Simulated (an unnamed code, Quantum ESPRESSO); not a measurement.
# Simulated XPS, UPS and emission spectra of InPd, part 5 of 6

What would valence photoemission of InPd look like, and what sets its shape?

The unnamed code and Quantum ESPRESSO 7.5; DFT, PBEsol, plane-wave PAW, default files, scalar-relativistic (the session's first sound run).

So far. Step 4 (With LDA): Of the bands kept, 2 cross the Fermi level on this path. Step 5 (Quantum ESPRESSO: self-consistent run): The run ends at a pressure of -3.95 GPa.

## Step 7: Projected DOS and spectra

Level of this step: DFT, PBEsol, plane waves, ultrasoft GBRV pseudopotentials, scalar-relativistic (Quantum ESPRESSO).

projwfc.x splits the states by atom and shell, which the spectra need, since each shell has its own cross section.

File projwfc.in:

```
&projwfc
  prefix = 'pes'
  outdir = './tmp'
  filpdos = 'pes'
  ngauss = 0
  degauss = 0.00735
  DeltaE = 0.05
  Emin = -11.83
  Emax = 28.17
/
```

Run with:

```console
> OMP_NUM_THREADS=1 mpirun -n 4 projwfc.x -nk 4 -in projwfc.in > projwfc.out
```

What it wrote:

```text
[banner, memory and clock lines left out]
Program PROJWFC v.7.5 starts

          URL

     ./tmp/pes.save/

     IMPORTANT: XC functional enforced from input :
     Exchange-correlation= PBESOL
                           (   1   4  10   8   0   0   0)
     Any further DFT definition will be discarded
     Please, verify this is what you really want

     G-vector sticks info

     negative rho (up, down):  8.065E-02 0.000E+00

     Gaussian broadening (read from input): ngauss,degauss=   0    0.007350

     Calling projwave ....

  Problem Sizes
  natomwfc =           21
  nbnd     =           23
  nkstot   =          220
  npwx     =         1024
  nkb      =           36

     Atomic states used for projection
     (read from pseudopotential files):

     state #   1: atom   1 (In ), wfc  1 (l=2 m= 1)
     state #   2: atom   1 (In ), wfc  1 (l=2 m= 2)
     state #   3: atom   1 (In ), wfc  1 (l=2 m= 3)
     state #   4: atom   1 (In ), wfc  1 (l=2 m= 4)
     state #   5: atom   1 (In ), wfc  1 (l=2 m= 5)
     state #   6: atom   1 (In ), wfc  2 (l=0 m= 1)
     state #   7: atom   1 (In ), wfc  3 (l=1 m= 1)
     state #   8: atom   1 (In ), wfc  3 (l=1 m= 2)
     state #   9: atom   1 (In ), wfc  3 (l=1 m= 3)
     state #  10: atom   2 (Pd ), wfc  1 (l=1 m= 1)
     state #  11: atom   2 (Pd ), wfc  1 (l=1 m= 2)
     state #  12: atom   2 (Pd ), wfc  1 (l=1 m= 3)
     state #  13: atom   2 (Pd ), wfc  2 (l=2 m= 1)
     state #  14: atom   2 (Pd ), wfc  2 (l=2 m= 2)
     state #  15: atom   2 (Pd ), wfc  2 (l=2 m= 3)
     state #  16: atom   2 (Pd ), wfc  2 (l=2 m= 4)
     state #  17: atom   2 (Pd ), wfc  2 (l=2 m= 5)
     state #  18: atom   2 (Pd ), wfc  3 (l=0 m= 1)
     state #  19: atom   2 (Pd ), wfc  4 (l=1 m= 1)
     state #  20: atom   2 (Pd ), wfc  4 (l=1 m= 2)
     state #  21: atom   2 (Pd ), wfc  4 (l=1 m= 3)

 k =   0.0000000000  0.0000000000  0.0000000000
==== e(   1) =   -34.13255 eV ====
     psi = 0.329*[#  10]+0.329*[#  11]+0.329*[#  12]+0.003*[#  19]+0.003*[#  20]
          +0.003*[#  21]+0.002*[#   7]+0.002*[#   8]+0.002*[#   9]
    |psi|^2 = 1.000
==== e(   2) =   -34.13255 eV ====
     psi = 0.329*[#  10]+0.329*[#  11]+0.329*[#  12]+0.003*[#  19]+0.003*[#  20]
          +0.003*[#  21]+0.002*[#   7]+0.002*[#   8]+0.002*[#   9]
    |psi|^2 = 1.000
==== e(   3) =   -34.13255 eV ====
     psi = 0.329*[#  10]+0.329*[#  11]+0.329*[#  12]+0.003*[#  19]+0.003*[#  20]
          +0.003*[#  21]+0.002*[#   7]+0.002*[#   8]+0.002*[#   9]
    |psi|^2 = 1.000
==== e(   4) =     1.25007 eV ====
     psi = 0.494*[#   1]+0.494*[#   4]+0.006*[#  13]+0.006*[#  16]
    |psi|^2 = 0.999
==== e(   5) =     1.25007 eV ====
     psi = 0.494*[#   1]+0.494*[#   4]+0.006*[#  13]+0.006*[#  16]
    |psi|^2 = 0.999
==== e(   6) =     1.66339 eV ====
     psi = 0.331*[#   2]+0.331*[#   3]+0.331*[#   5]+0.002*[#  14]+0.002*[#  15]
          +0.002*[#  17]
    |psi|^2 = 1.000
==== e(   7) =     1.66339 eV ====
     psi = 0.331*[#   2]+0.331*[#   3]+0.331*[#   5]+0.002*[#  14]+0.002*[#  15]
          +0.002*[#  17]
    |psi|^2 = 1.000
==== e(   8) =     1.66339 eV ====
     psi = 0.331*[#   2]+0.331*[#   3]+0.331*[#   5]+0.002*[#  14]+0.002*[#  15]
          +0.002*[#  17]
    |psi|^2 = 1.000
==== e(   9) =     6.00630 eV ====
     psi = 0.587*[#  18]+0.406*[#   6]
    |psi|^2 = 0.993
==== e(  10) =    12.31480 eV ====
     psi = 0.492*[#  13]+0.492*[#  16]+0.006*[#   1]+0.006*[#   4]
    |psi|^2 = 0.995
==== e(  11) =    12.31480 eV ====
     psi = 0.492*[#  13]+0.492*[#  16]+0.006*[#   1]+0.006*[#   4]
    |psi|^2 = 0.995
==== e(  12) =    13.85639 eV ====
     psi = 0.331*[#  14]+0.331*[#  15]+0.331*[#  17]+0.002*[#   2]+0.002*[#   3]
          +0.002*[#   5]
    |psi|^2 = 1.000
==== e(  13) =    13.85639 eV ====
     psi = 0.331*[#  14]+0.331*[#  15]+0.331*[#  17]+0.002*[#   2]+0.002*[#   3]
          +0.002*[#   5]
    |psi|^2 = 1.000
==== e(  14) =    13.85639 eV ====
     psi = 0.331*[#  14]+0.331*[#  15]+0.331*[#  17]+0.002*[#   2]+0.002*[#   3]
          +0.002*[#   5]
    |psi|^2 = 1.000
==== e(  15) =    20.29639 eV ====
     psi = 0.229*[#   7]+0.229*[#   8]+0.229*[#   9]+0.100*[#  19]+0.100*[#  20]
          +0.100*[#  21]
    |psi|^2 = 0.987
==== e(  16) =    20.29639 eV ====
     psi = 0.229*[#   7]+0.229*[#   8]+0.229*[#   9]+0.100*[#  19]+0.100*[#  20]
          +0.100*[#  21]
    |psi|^2 = 0.987
[...]
psi = 0.229*[#   7]+0.229*[#   8]+0.229*[#   9]+0.100*[#  19]+0.100*[#  20]
          +0.100*[#  21]
[...]
psi = 0.568*[#   6]+0.360*[#  18]
[...]
psi = 0.003*[#  13]+0.003*[#  16]
[...]
psi = 0.003*[#  13]+0.003*[#  16]
[...]
psi = 0.047*[#  18]+0.021*[#   6]
[...]
k =   0.0000000000  0.0000000000  0.0555555556
[...]
psi = 0.329*[#  10]+0.329*[#  11]+0.329*[#  12]+0.002*[#  19]+0.002*[#  20]
          +0.002*[#  21]+0.002*[#   7]+0.002*[#   8]+0.002*[#   9]
[...]
psi = 0.329*[#  10]+0.329*[#  11]+0.329*[#  12]+0.003*[#  19]+0.003*[#  20]
          +0.003*[#  21]+0.002*[#   7]+0.002*[#   8]+0.002*[#   9]
[...]
psi = 0.329*[#  10]+0.329*[#  11]+0.329*[#  12]+0.003*[#  19]+0.003*[#  20]
          +0.003*[#  21]+0.002*[#   7]+0.002*[#   8]+0.002*[#   9]
[...]
psi = 0.494*[#   1]+0.494*[#   4]+0.005*[#  13]+0.005*[#  16]
[...]
psi = 0.494*[#   1]+0.494*[#   4]+0.005*[#  13]+0.005*[#  16]
[...]
psi = 0.331*[#   2]+0.331*[#   3]+0.331*[#   5]+0.002*[#  14]+0.002*[#  15]
          +0.002*[#  17]
[...]
+0.002*[#  17]
[...]
+0.002*[#  17]
[...]
+0.003*[#   7]+0.003*[#   8]+0.003*[#   9]
[...]
psi = 0.492*[#  13]+0.492*[#  16]+0.006*[#   1]+0.006*[#   4]
[...]
+0.001*[#   8]+0.001*[#   9]
[...]
+0.002*[#   5]+0.001*[#   7]+0.001*[#   8]+0.001*[#   9]
[...]
+0.002*[#   5]+0.001*[#   7]+0.001*[#   8]+0.001*[#   9]
[...]
+0.002*[#   5]
[...]
+0.088*[#  21]+0.032*[#  18]+0.024*[#   6]+0.004*[#  13]+0.004*[#  16]

[...]
+0.100*[#  21]+0.001*[#  14]+0.001*[#  15]+0.001*[#  17]
[...]
+0.100*[#  21]+0.001*[#  14]+0.001*[#  15]+0.001*[#  17]
[...]
+0.006*[#  19]+0.006*[#  20]+0.006*[#  21]
[...]
psi = 0.003*[#  13]+0.003*[#  16]
[...]
psi = 0.002*[#  13]+0.002*[#  16]
[...]
k =   0.0000000000  0.0000000000  0.4444444444
[...]
psi = 0.499*[#   1]+0.499*[#   4]
[...]
psi = 0.333*[#   2]+0.333*[#   3]+0.333*[#   5]
[...]
psi = 0.333*[#  14]+0.333*[#  15]+0.333*[#  17]
[...]
+0.023*[#  19]+0.023*[#  20]+0.023*[#  21]
[...]
k =   0.0000000000  0.0000000000 -0.5000000000
[...]
psi = 0.333*[#   2]+0.333*[#   3]+0.333*[#   5]
[...]
psi = 0.333*[#  14]+0.333*[#  15]+0.333*[#  17]
[...]
k =   0.0000000000  0.0555555556  0.0555555556
[...]
psi = 0.002*[#  19]+0.002*[#  20]+0.002*[#  21]
[...]
k =   0.0000000000  0.0555555556  0.1111111111
[...]
k =   0.0000000000  0.0555555556  0.1666666667
[...]
k =   0.0000000000  0.0555555556  0.2222222222
[...]
psi = 0.332*[#   2]+0.332*[#   3]+0.332*[#   5]
[...]
k =   0.0000000000  0.0555555556  0.2777777778
[...]
psi = 0.332*[#   2]+0.332*[#   3]+0.332*[#   5]
[...]
psi = 0.332*[#  14]+0.332*[#  15]+0.332*[#  17]
[...]
k =   0.0000000000  0.0555555556  0.3333333333
[...]
psi = 0.333*[#   2]+0.333*[#   3]+0.333*[#   5]
[...]
psi = 0.332*[#  14]+0.332*[#  15]+0.332*[#  17]
[...]
psi = 0.499*[#   1]+0.499*[#   4]
[...]
psi = 0.496*[#  13]+0.496*[#  16]
[...]
psi = 0.499*[#   1]+0.499*[#   4]
[...]
psi = 0.497*[#  13]+0.497*[#  16]
[...]
k =   0.0000000000  0.1111111111  0.1111111111
[...]
k =   0.0000000000  0.1111111111  0.1666666667
[...]
psi = 0.332*[#   2]+0.332*[#   3]+0.332*[#   5]
[...]
k =   0.0000000000  0.1111111111  0.2222222222
[...]
psi = 0.495*[#   1]+0.495*[#   4]+0.003*[#  13]+0.003*[#  16]
[...]
psi = 0.331*[#   2]+0.331*[#   3]+0.331*[#   5]+0.002*[#  18]
[...]
psi = 0.332*[#   2]+0.332*[#   3]+0.332*[#   5]
[...]
k =   0.0000000000  0.1111111111  0.2777777778
[...]
psi = 0.331*[#  10]+0.331*[#  11]+0.331*[#  12]+0.002*[#   6]
[...]
psi = 0.496*[#   1]+0.496*[#   4]+0.002*[#  13]+0.002*[#  16]
[...]
psi = 0.330*[#   2]+0.330*[#   3]+0.330*[#   5]+0.003*[#  18]
[...]
psi = 0.332*[#   2]+0.332*[#   3]+0.332*[#   5]
[...]
+0.016*[#  17]+0.007*[#  13]+0.007*[#  16]
[...]
[... cut ...]
psi|^2 = 0.980
[...]
psi = 0.004*[#  19]+0.004*[#  20]+0.004*[#  21]+0.003*[#   6]
[...]
psi = 0.002*[#   7]+0.002*[#   8]+0.002*[#   9]
[...]
k =   0.2777777778  0.4444444444 -0.5000000000
[...]
psi = 0.332*[#  10]+0.332*[#  11]+0.332*[#  12]
[...]
psi = 0.500*[#   1]+0.500*[#   4]
[...]
+0.002*[#  15]+0.002*[#  17]
[...]
+0.003*[#  19]+0.003*[#  20]+0.003*[#  21]
[...]
+0.003*[#   2]+0.003*[#   3]+0.003*[#   5]
[...]
+0.001*[#   2]+0.001*[#   3]+0.001*[#   5]
[...]
+0.001*[#   3]+0.001*[#   5]
[...]
+0.001*[#  13]+0.001*[#  16]
[...]
psi = 0.002*[#   6]+0.002*[#  19]+0.002*[#  20]+0.002*[#  21]
[...]
psi = 0.002*[#   7]+0.002*[#   8]+0.002*[#   9]
[...]
k =   0.2777777778 -0.5000000000 -0.5000000000
[...]
psi = 0.332*[#  10]+0.332*[#  11]+0.332*[#  12]
[...]
psi = 0.500*[#   1]+0.500*[#   4]
[...]
psi = 0.500*[#  13]+0.500*[#  16]
[...]
+0.004*[#   3]+0.004*[#   5]
[...]
+0.004*[#   3]+0.004*[#   5]
[...]
psi = 0.739*[#   6]+0.084*[#  14]+0.084*[#  15]+0.084*[#  17]
[...]
+0.034*[#  15]+0.034*[#  17]
[...]
+0.001*[#   3]+0.001*[#   5]
[...]
+0.001*[#   3]+0.001*[#   5]
[...]
psi = 0.002*[#   6]
[...]
k =   0.3333333333  0.3333333333  0.3333333333
[...]
+0.004*[#  21]+0.002*[#   1]+0.002*[#   4]
[...]
+0.004*[#  21]+0.002*[#   1]+0.002*[#   4]
[...]
+0.030*[#  16]+0.002*[#   2]+0.002*[#   3]+0.002*[#   5]
[...]
+0.003*[#  16]+0.001*[#   2]+0.001*[#   3]+0.001*[#   5]
[...]
+0.003*[#  16]+0.001*[#   2]+0.001*[#   3]+0.001*[#   5]
[...]
+0.002*[#  17]+0.001*[#  10]+0.001*[#  11]+0.001*[#  12]
[...]
+0.002*[#   7]+0.002*[#   8]+0.002*[#   9]
[...]
k =   0.3333333333  0.3333333333  0.3888888889
[...]
+0.002*[#   9]
[...]
psi = 0.332*[#  10]+0.332*[#  11]+0.332*[#  12]
[...]
+0.004*[#  21]
[...]
+0.004*[#  21]+0.001*[#  14]+0.001*[#  15]+0.001*[#  17]
[...]
+0.013*[#  18]
[...]
+0.002*[#  19]+0.002*[#  20]+0.002*[#  21]
[...]
+0.007*[#  21]+0.002*[#  18]+0.001*[#   1]+0.001*[#   4]
[...]
+0.001*[#   5]
[...]
psi = 0.442*[#  13]+0.442*[#  16]+0.021*[#  14]+0.021*[#  15]+0.021*[#  17]
[...]
|psi|^2 = 0.999
==== e(  14) =    14.95319 eV ====
     psi = 0.160*[#  14]+0.160*[#  15]+0.160*[#  17]+0.096*[#  18]+0.077*[#  19]
[...]
+0.006*[#   5]
    |psi|^2 = 0.997
==== e(  15) =    17.52579 eV ====
     psi = 0.394*[#   6]+0.102*[#  18]+0.060*[#   7]+0.060*[#   8]+0.060*[#   9]
[...]
+0.043*[#  21]+0.019*[#  13]+0.019*[#  16]+0.002*[#   2]+0.002*[#   3]
          +0.002*[#   5]
    |psi|^2 = 0.992
==== e(  16) =    18.41250 eV ====
     psi = 0.268*[#   6]+0.112*[#   7]+0.112*[#   8]+0.112*[#   9]+0.078*[#  19]
          +0.078*[#  20]+0.078*[#  21]+0.030*[#  14]+0.030*[#  15]+0.030*[#  17]
          +0.023*[#  18]+0.015*[#  13]+0.015*[#  16]+0.002*[#   2]+0.002*[#   3]
          +0.002*[#   5]
    |psi|^2 = 0.989
==== e(  17) =    19.49167 eV ====
     psi = 0.156*[#   7]+0.156*[#   8]+0.156*[#   9]+0.111*[#  19]+0.111*[#  20]
          +0.111*[#  21]+0.047*[#  14]+0.047*[#  15]+0.047*[#  17]+0.020*[#  13]
          +0.020*[#  16]+0.002*[#   2]+0.002*[#   3]+0.002*[#   5]
    |psi|^2 = 0.992
==== e(  18) =    22.24321 eV ====
     psi = 0.595*[#  18]+0.101*[#   7]+0.101*[#   8]+0.101*[#   9]+0.026*[#   6]
          +0.009*[#  19]+0.009*[#  20]+0.009*[#  21]+0.009*[#  14]+0.009*[#  15]
          +0.009*[#  17]
    |psi|^2 = 0.978
==== e(  19) =    22.99269 eV ====
     psi = 0.196*[#  19]+0.196*[#  20]+0.196*[#  21]+0.100*[#   7]+0.100*[#   8]
          +0.100*[#   9]+0.018*[#  14]+0.018*[#  15]+0.018*[#  17]+0.005*[#  13]
          +0.005*[#  16]+0.002*[#   2]+0.002*[#   3]+0.002*[#   5]
    |psi|^2 = 0.962
==== e(  20) =    24.16722 eV ====
     psi = 0.176*[#  19]+0.176*[#  20]+0.176*[#  21]+0.111*[#   7]+0.111*[#   8]
          +0.111*[#   9]+0.034*[#  18]+0.013*[#  14]+0.013*[#  15]+0.013*[#  17]
          +0.002*[#  13]+0.002*[#  16]+0.001*[#   2]+0.001*[#   3]+0.001*[#   5]

    |psi|^2 = 0.944
==== e(  21) =    27.43409 eV ====
     psi = 0.170*[#  19]+0.170*[#  20]
```

This step gave:

```yaml
share_of_occupied_states_in_no_projected_shell: 0.0013 of the occupied states in the window
dos_at_the_fermi_level: 0.7847 states/eV/cell
```

Simulated valence spectra by photon energy, shown to 13 eV, since a deeper line would dwarf them at some energies; the 100 % can be that line's tail at the edge; this run's widths, added to any smearing of the DOS itself: Gaussian 0.1 eV, Lorentzian 0.2 eV. The intensity by binding energy, zero at the Fermi level; values in % of the maximum within 13 eV:

```tsv
binding energy (eV)	21.2 eV	150 eV	600 eV	1486.7 eV	5950 eV
-1.0	0.577	0.624	0.625	0.644	0.759
-0.5	0.957	1.03	1.01	1.05	1.30
0.0	4.31	4.82	4.38	4.70	7.20
0.5	10.4	11.1	10.4	10.9	14.9
1.0	17.9	18.4	17.8	18.3	21.8
1.5	11.2	11.5	11.3	11.4	12.8
2.0	26.8	26.9	26.8	26.9	27.8
2.5	93.4	93.4	93.4	93.4	93.4
3.0	88.0	87.9	87.6	87.8	88.9
3.5	61.0	61.0	60.6	60.9	62.8
4.0	50.1	50.6	49.9	50.6	55.3
4.5	25.4	26.0	25.1	25.9	31.5
5.0	8.13	8.68	8.17	8.61	11.8
5.5	5.77	6.67	6.01	6.47	10.3
6.0	7.26	9.43	8.02	8.81	16.3
6.5	6.86	10.7	8.31	9.60	22.0
7.0	2.90	5.43	3.88	4.79	13.2
7.5	1.53	3.32	2.26	2.91	8.86
8.0	0.914	2.36	1.56	2.08	6.74
8.5	0.607	1.91	1.24	1.69	5.72
9.0	0.413	1.59	1.06	1.44	4.84
9.5	0.285	1.34	0.962	1.28	4.04
10.0	0.193	0.975	0.888	1.10	2.70
10.5	0.146	0.619	0.872	0.975	1.31
11.0	0.124	0.680	1.05	1.16	1.40
11.5	-	0.834	1.35	1.49	1.73
12.0	-	1.11	1.85	2.05	2.33
12.5	-	1.63	2.77	3.07	3.46
```

Maxima picked by a test of local sharpness, so broad peaks and shoulders can be missing; peaks within 0.45 eV of a curve's cut are left out. Valence peaks, by row:

```tsv
photon energy (eV)	binding energy (eV)	height (% of the maximum within 13 eV)	main shell	its share (%)
21.2	6.254	8.823	Pd 4d	95.82
21.2	3.754	72.61	Pd 4d	98.35
21.2	3.104	89.57	Pd 4d	98.91
21.2	2.604	100	Pd 4d	99.41
21.2	1.054	18.7	Pd 4d	95.94
150	14.65	360.5	In 4d	99.46
150	6.304	12.43	Pd 4d	66.41
150	3.754	72.75	Pd 4d	97.24
150	3.104	89.39	Pd 4d	98.19
150	2.604	100	Pd 4d	98.48
150	1.054	19.21	Pd 4d	92.53
600	14.65	630.2	In 4d	99.72
600	6.254	10.15	Pd 4d	82.49
600	3.754	72.38	Pd 4d	97.69
600	3.104	89.06	Pd 4d	98.49
600	2.604	100	Pd 4d	98.42
600	1.054	18.56	Pd 4d	95.71
1487	14.65	700.7	In 4d	99.73
1487	6.304	11.36	Pd 4d	72.29
1487	3.754	72.8	Pd 4d	96.63
1487	3.104	89.25	Pd 4d	97.79
1487	2.604	100	Pd 4d	97.92
1487	1.054	19.03	Pd 4d	92.87
5950	14.65	781.4	In 4d	99.63
5950	6.354	23.68	In 5s	56.85
5950	3.754	75.41	Pd 4d	90.76
5950	3.104	90.52	Pd 4d	93.8
5950	2.604	100	Pd 4d	95.27
5950	1.054	22.52	Pd 4d	76.35
```

Spectra as before, but with a recipe of its own (widths, and in some runs the light), which changes peak heights and what is resolved: Gaussian 0.1 eV, Lorentzian 0.2 eV plus 0 times the binding energy, unpolarised light, analyser at 60°, Fermi edge at 77 K; some photon energies differ too.

(Continued in part 6 of 6.)

[Logs are printed without paths, hosts, clocks, repeated set-up lines and the standing remarks that a program may print on its own settings, such as how far it seeks lower states.]

[Hosts, paths, dates, database ids (printed as entryN), source tags and the programs' standing remarks are cut or masked in the printed files.]

[Maps of the electrostatic potential energy from the unnamed code leave out the sawtooth potential of an applied field or a dipole correction, so their vacuum need not be flat; work functions include it.]

[Peak lists hold at most the 14 tallest peaks of each spectrum; further lines can be left out.]
